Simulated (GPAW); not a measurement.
**K: what the settings do to the optical spectrum**

Settings are changed, step by step, from a base run on K. The cell comes from an older database entry, whose edges can differ from later determinations, mostly by under a per cent.

Program: GPAW 26.7.0. Level of theory: DFT, PBE, plane-wave PAW (GPAW data sets), scalar-relativistic, RPA, optical limit. Results are calculated unless marked as measured.

Report form: the programs' logs are mostly left out.

The database entry behind the starting cell lists a temperature near 5 K, so it need not match the best structure at ambient conditions.

**1. The structure**

Symmetry: Im-3m, No. 229, cubic system. The conventional cell has a = 5.225 Å, b = 5.225 Å, c = 5.225 Å, α = 90.00°, β = 90.00°, γ = 90.00°. Nearest to K lie 8 K at 4.52 Å.

As a file:

```cif
data_structure
_symmetry_space_group_name_H-M 'P 1'
_symmetry_Int_Tables_number 1
_cell_length_a 4.5250
_cell_length_b 4.5250
_cell_length_c 4.5250
_cell_angle_alpha 109.471
_cell_angle_beta 109.471
_cell_angle_gamma 109.471
_cell_volume 71.32
loop_
_atom_site_label
_atom_site_type_symbol
_atom_site_fract_x
_atom_site_fract_y
_atom_site_fract_z
_atom_site_occupancy
K1 K 0.00000 0.00000 0.00000 1
```

**2. Ground state**

First the ground state: is it a metal or has it a gap?

This step: DFT, PBE, plane-wave PAW (GPAW data sets), scalar-relativistic, ground state (GPAW 26.7.0).

The input, gs.py:

```python
from ase import Atoms
from ase.dft.bandgap import bandgap
from gpaw import GPAW, PW, FermiDirac

atoms = Atoms(['K'],
              cell=[[-2.612500000000, 2.612500000000, 2.612500000000],
                    [2.612500000000, -2.612500000000, 2.612500000000],
                    [2.612500000000, 2.612500000000, -2.612500000000]],
              scaled_positions=[[0.000000000000, 0.000000000000, 0.000000000000]],
              pbc=[True, True, True])
atoms.calc = GPAW(mode=PW(500), xc='PBE', kpts={'size': (6, 6, 6), 'gamma': True},
                  occupations=FermiDirac(0.05), maxiter=150, txt='gs.txt')
print('energy (eV)', atoms.get_potential_energy())
print('Fermi level (eV)', atoms.calc.get_fermi_level())
print('valence electrons', atoms.calc.get_number_of_electrons())
print('gap (eV)', bandgap(atoms.calc, output=None)[0])
print('direct gap (eV)', bandgap(atoms.calc, direct=True, output=None)[0])
atoms.calc.write('gs.gpw')
```

Command:

```console
$ OMP_NUM_THREADS=1 python gs.py
```

The job ended after 4.6 s (1 thread of Arm Neoverse V1, shared host; peak memory 0.13 GiB).

Read-outs, printed or worked out from the files:

```
energy       : -1.198 eV
Fermi energy : 1.133 eV
electrons    : 9
```

There are states at the Fermi level within the smearing, so the occupations stay smeared and the carriers get a Drude term.

**3. Bands for the response**

At the fixed density, many empty bands are solved on the mesh of the response, since the spectrum sums over them.

This step: DFT, PBE, plane-wave PAW (GPAW data sets), scalar-relativistic, bands at fixed density (GPAW 26.7.0).

The input, nscf.py:

```python
from ase.dft.bandgap import bandgap
from gpaw import GPAW, FermiDirac

calc = GPAW('gs.gpw').fixed_density(kpts={'size': (16, 16, 16), 'gamma': True}, nbands=46, convergence={'bands': 40},
                                    occupations=FermiDirac(0.05), txt='nscf.txt')
print('gap (eV)', bandgap(calc, output=None)[0])
print('direct gap (eV)', bandgap(calc, direct=True, output=None)[0])
print('top band over the Fermi level (eV)', min(calc.get_eigenvalues(kpt=k)[39] for k in range(len(calc.get_ibz_k_points()))) - calc.get_fermi_level())
calc.write('full.gpw', mode='all')
```

Command:

```console
$ OMP_NUM_THREADS=1 python nscf.py
```

It took 4.3 min on 1 thread; peak memory 0.37 GiB.

**4. Dielectric function, RPA**

Local fields let the induced charge screen the field inside the cell, which as a rule lowers ε, most along directions where the density is uneven.

This step: DFT, PBE, plane-wave PAW (GPAW data sets), scalar-relativistic, RPA, optical limit (GPAW 26.7.0).

The input, df.py:

```python
from gpaw.response.df import DielectricFunction

df = DielectricFunction('full.gpw', frequencies={'type': 'nonlinear', 'domega0': 0.03, 'omega2': 8},
                        ecut=30,
                        eta=0.2,
                        nbands=40,
                        rate=0.03,
                        txt='df.txt')
for direction in ['x']:
    df.get_dielectric_function(xc='RPA', direction=direction, filename=f'df_{direction}.csv')
```

Command:

```console
$ OMP_NUM_THREADS=1 python df.py
```

The job ended after 29 s (1 thread; peak memory 0.2 GiB).

Read-outs, printed or worked out from the files:

```
main peak of the optical conductivity above 1 eV, first axis : 18.92 eV
centre of weight of the strongest loss peak in the window    : 3.714 eV
```

Table of Im ε, E ∥ x by photon energy; read off at these points:

photon energy (eV), Im ε, E ∥ x and a bar:
```
      0.5        8.3 ##############################
      1.0        1.1 ####
      1.5        0.4 #
      2.0        0.2 #
      2.5        0.2 #
      3.0        0.1 
      3.5        0.1 
      4.0        0.1 
      4.5        0.1 
      5.0        0.1 
      5.5        0.1 
      6.0        0.2 #
      6.5        0.2 #
      7.0        0.2 #
      7.5        0.2 #
      8.0        0.2 #
      8.5        0.1 
      9.0        0.1 
      9.5        0.1 
     10.0        0.0 
     10.5        0.0 
     11.0        0.0 
     11.5        0.0 
     12.0        0.0 
     12.5        0.0 
     13.0        0.0 
     13.5        0.0 
     14.0        0.0 
     14.5        0.0 
     15.0        0.0 
     15.5        0.1 
     16.0        0.1 
     16.5        0.1 
     17.0        0.1 
     17.5        0.1 
     18.0        0.1 
     18.5        0.2 #
     19.0        0.2 #
     19.5        0.2 #
```

**5. Local-field cutoff, 130 eV**

Local fields come from the short-wavelength part of the response; the cutoff sets how many plane waves describe it.

Edit df.py of step 4 so:

```diff
@@ -3,3 +3,3 @@
 df = DielectricFunction('full.gpw', frequencies={'type': 'nonlinear', 'domega0': 0.03, 'omega2': 8},
-                        ecut=30,
+                        ecut=130,
                         eta=0.2,
```

Command:

```console
$ OMP_NUM_THREADS=1 python df.py
```

Elapsed: 47 s, on 1 thread; peak memory 1.3 GiB.

Read-outs, printed or worked out from the files:

```
centre of weight of the strongest loss peak in the window : 3.761 eV
```

The runs together. Im ε against photon energy; read off at these points:

```csv
photon energy (eV),base run,"local-field cutoff, 130 eV"
0.5,8.33,8.33
1.0,1.10,1.10
1.5,0.404,0.404
2.0,0.246,0.245
2.5,0.162,0.161
3.0,0.115,0.113
3.5,0.0899,0.0883
4.0,0.0820,0.0796
4.5,0.0943,0.0898
5.0,0.141,0.132
5.5,0.149,0.138
6.0,0.177,0.162
6.5,0.203,0.181
7.0,0.218,0.192
7.5,0.191,0.165
8.0,0.166,0.144
8.5,0.121,0.104
9.0,0.0877,0.0755
9.5,0.0682,0.0578
10.0,0.0455,0.0380
10.5,0.0360,0.0296
11.0,0.0271,0.0218
11.5,0.0350,0.0273
12.0,0.0291,0.0225
12.5,0.0245,0.0189
13.0,0.0164,0.0127
13.5,0.0201,0.0152
14.0,0.0209,0.0159
14.5,0.0219,0.0174
15.0,0.0247,0.0215
15.5,0.0504,0.0513
16.0,0.104,0.114
16.5,0.111,0.115
17.0,0.131,0.125
17.5,0.142,0.134
18.0,0.147,0.137
18.5,0.168,0.155
19.0,0.193,0.180
19.5,0.164,0.160
```

The centre of weight of the strongest loss peak goes from 3.71 to 3.76 eV, at about the same cost with the bands' step included (this step alone took 47 s, against 29 s).

**6. Another setting tried**

In this try the input is made faulty on purpose, to show what that does.

This step: DFT, PBE, plane-wave PAW (GPAW data sets), scalar-relativistic, linear-response TDDFT with the alda2 kernel, optical limit (GPAW 26.7.0).

The input, df.py:

```python
from gpaw.response.df import DielectricFunction

df = DielectricFunction('full.gpw', frequencies={'type': 'nonlinear', 'domega0': 0.03, 'omega2': 8},
                        ecut=30,
                        eta=0.2,
                        nbands=40,
                        rate=0.03,
                        txt='df.txt')
for direction in ['x']:
    df.get_dielectric_function(xc='ALDA2', direction=direction, filename=f'df_{direction}.csv')
```

Command:

```console
$ OMP_NUM_THREADS=1 python df.py
```

Elapsed: 28 s, on 1 thread; peak memory 0.2 GiB.

The run ended with an error.

The fault put into the input: a kernel that the program lacks.

The cure is a kernel that the program knows, such as RPA or ALDA.

**7. ALDA kernel**

ALDA on top of RPA lets exchange and correlation respond too.

This step: DFT, PBE, plane-wave PAW (GPAW data sets), scalar-relativistic, linear-response TDDFT with the ALDA kernel, optical limit (GPAW 26.7.0).

Edit df.py of step 6 so:

```diff
@@ -9,2 +9,2 @@
 for direction in ['x']:
-    df.get_dielectric_function(xc='ALDA2', direction=direction, filename=f'df_{direction}.csv')
+    df.get_dielectric_function(xc='ALDA', direction=direction, filename=f'df_{direction}.csv')
```

Command:

```console
$ OMP_NUM_THREADS=1 python df.py
```

It took 29 s on 1 thread; peak memory 0.34 GiB.

Numbers from this step:

| Item | Value |
| --- | --- |
| centre of weight of the strongest loss peak in the window | 3.643 eV |

The runs together. Table of Im ε by photon energy; read off at these points:

```csv
photon energy (eV),base run,ALDA kernel
0.5,8.33,8.33
1.0,1.10,1.10
1.5,0.404,0.406
2.0,0.246,0.249
2.5,0.162,0.164
3.0,0.115,0.116
3.5,0.0899,0.0913
4.0,0.0820,0.0842
4.5,0.0943,0.101
5.0,0.141,0.157
5.5,0.149,0.164
6.0,0.177,0.186
6.5,0.203,0.208
7.0,0.218,0.214
7.5,0.191,0.178
8.0,0.166,0.136
8.5,0.121,0.0912
9.0,0.0877,0.0604
9.5,0.0682,0.0448
10.0,0.0455,0.0298
10.5,0.0360,0.0235
11.0,0.0271,0.0188
11.5,0.0350,0.0208
12.0,0.0291,0.0162
12.5,0.0245,0.0148
13.0,0.0164,0.0122
13.5,0.0201,0.0139
14.0,0.0209,0.0156
14.5,0.0219,0.0188
15.0,0.0247,0.0263
15.5,0.0504,0.0642
16.0,0.104,0.142
16.5,0.111,0.167
17.0,0.131,0.221
17.5,0.142,0.270
18.0,0.147,0.310
18.5,0.168,0.401
19.0,0.193,0.455
19.5,0.164,0.382
```

The centre of weight of the strongest loss peak goes from 3.71 to 3.64 eV, at about the same cost with the bands' step included (this step alone took 29 s, against 29 s).

**8. Carrier damping, 0.4 eV**

The carriers' scattering rate is a typed number in the Drude term.

This step: DFT, PBE, plane-wave PAW (GPAW data sets), scalar-relativistic, RPA, optical limit (GPAW 26.7.0).

The input, df.py:

```python
from gpaw.response.df import DielectricFunction

df = DielectricFunction('full.gpw', frequencies={'type': 'nonlinear', 'domega0': 0.03, 'omega2': 8},
                        ecut=30,
                        eta=0.2,
                        nbands=40,
                        rate=0.4,
                        txt='df.txt')
for direction in ['x']:
    df.get_dielectric_function(xc='RPA', direction=direction, filename=f'df_{direction}.csv')
```

Command:

```console
$ OMP_NUM_THREADS=1 python df.py
```

Run time: 29 s. Hardware: 1 thread; peak memory 0.2 GiB.

Read-outs, printed or worked out from the files:

```
centre of weight of the strongest loss peak in the window : 3.729 eV
```

The runs together. The Im ε by photon energy; read off at these points:

```csv
photon energy (eV),base run,"carrier damping, 0.4 eV"
0.5,8.33,-
1.0,1.10,-
1.5,0.404,3.69
2.0,0.246,1.72
2.5,0.162,0.942
3.0,0.115,0.573
3.5,0.0899,0.382
4.0,0.0820,0.279
4.5,0.0943,0.233
5.0,0.141,0.243
5.5,0.149,0.226
6.0,0.177,0.236
6.5,0.203,0.250
7.0,0.218,0.256
7.5,0.191,0.222
8.0,0.166,0.191
8.5,0.121,0.142
9.0,0.0877,0.105
9.5,0.0682,0.0832
10.0,0.0455,0.0583
10.5,0.0360,0.0471
11.0,0.0271,0.0367
11.5,0.0350,0.0434
12.0,0.0291,0.0365
12.5,0.0245,0.0310
13.0,0.0164,0.0223
13.5,0.0201,0.0253
14.0,0.0209,0.0256
14.5,0.0219,0.0261
15.0,0.0247,0.0285
15.5,0.0504,0.0539
16.0,0.104,0.107
16.5,0.111,0.114
17.0,0.131,0.134
17.5,0.142,0.145
18.0,0.147,0.149
18.5,0.168,0.170
19.0,0.193,0.195
19.5,0.164,0.166
```

The conductivity's main peak above 1 eV stays at 18.9 eV and the centre of weight of the strongest loss peak goes from 3.71 to 3.73 eV, at about the same cost with the bands' step included (this step alone took 29 s, against 29 s).

**9. Coarser mesh, 8×8×8**

The spectrum is a sum over the zone, so the mesh is the first thing to converge.

This step: DFT, PBE, plane-wave PAW (GPAW data sets), scalar-relativistic, bands at fixed density (GPAW 26.7.0).

Edit nscf.py of step 3 so:

```diff
@@ -3,3 +3,3 @@
 
-calc = GPAW('gs.gpw').fixed_density(kpts={'size': (16, 16, 16), 'gamma': True}, nbands=46, convergence={'bands': 40},
+calc = GPAW('gs.gpw').fixed_density(kpts={'size': (8, 8, 8), 'gamma': True}, nbands=46, convergence={'bands': 40},
                                     occupations=FermiDirac(0.05), txt='nscf.txt')
```

Command:

```console
$ OMP_NUM_THREADS=1 python nscf.py
```

Run time: 53 s. Hardware: 1 thread; peak memory 0.18 GiB.

**10. Dielectric function on the coarser mesh, 8×8×8**

This step: DFT, PBE, plane-wave PAW (GPAW data sets), scalar-relativistic, RPA, optical limit (GPAW 26.7.0).

Edit df.py of step 8 so:

```diff
@@ -6,3 +6,3 @@
                         nbands=40,
-                        rate=0.4,
+                        rate=0.03,
                         txt='df.txt')
```

Command:

```console
$ OMP_NUM_THREADS=1 python df.py
```

It took 7.3 s on 1 thread; peak memory 0.18 GiB.

Numbers from this step:

| Quantity | Value |
| --- | --- |
| centre of weight of the strongest loss peak in the window | 4.298 eV |

The sum runs over mesh points 0.21 Å⁻¹ apart with no interpolation, so peaks are partly noise of the mesh, and the Drude plasma energy, a sum over the Fermi surface, isn't converged.

The runs together. Im ε against photon energy; read off at these points:

```csv
photon energy (eV),base run,"dielectric function on the coarser mesh, 8×8×8"
1,1.10,1.50
2,0.246,0.318
3,0.115,0.125
4,0.0820,0.0780
5,0.141,0.114
6,0.177,0.204
7,0.218,0.198
8,0.166,0.146
9,0.0877,0.0947
10,0.0455,0.0532
11,0.0271,0.0203
12,0.0291,0.0307
13,0.0164,0.0145
14,0.0209,0.0220
15,0.0247,0.0264
16,0.104,0.0996
17,0.131,0.126
18,0.147,0.149
19,0.193,0.192
```

The centre of weight of the strongest loss peak goes from 3.71 to 4.30 eV, in 21 % of the base run's time with the bands' step included (this step alone took 7.3 s, against 29 s).

**11. Runs side by side**

Missteps, static runs and runs along another axis are left out of this table.

Times include the step that made the bands; memory is that of the last step alone.

Times are for 1 thread of Arm Neoverse V1, shared host. Results by setting:

```csv
no.,run,centre of weight of the strongest loss peak in the window (eV),time,memory (GiB)
1,"dielectric function, RPA",3.714,4.8 min,0.2
2,"local-field cutoff, 130 eV",3.761,5.1 min,1.3
3,ALDA kernel,3.643,4.8 min,0.34
4,"carrier damping, 0.4 eV",3.729,4.8 min,0.2
5,"dielectric function on the coarser mesh, 8×8×8 (k not converged)",4.298,60 s,0.18
```

**12. What came out**

| Quantity | Value |
| --- | --- |
| main peak of the optical conductivity above 1 eV, first axis | 18.9 eV |
| centre of weight of the strongest loss peak in the window, first axis | 3.71 eV |

The centre of weight of the loss peak, missteps apart, moves most in “dielectric function on the coarser mesh, 8×8×8” (+16 %), “ALDA kernel” (-2 %) and “local-field cutoff, 130 eV” (+1 %). It changes by under 1 % in “carrier damping, 0.4 eV”. The carriers' damping of 0.03 eV is typed, not computed; it shapes the response at the lowest energies. The sum runs over mesh points, so small or evenly spaced maxima can still be ripples of the mesh. GPAW's carrier term has the form −ωp²/(ω + i·rate)², which damps like twice the rate and fails at low energy, so the curves leave the lowest energies out.

[Machine, clock and banner lines and Python warnings are left out of the logs.]

[Logs are printed without paths, hosts, clocks, repeated set-up lines and the standing remarks that a program may print on its own settings, such as how far it seeks lower states.]

[Hosts, paths, dates, database ids (printed as entryN), source tags and the programs' standing remarks are cut or masked in the printed files.]
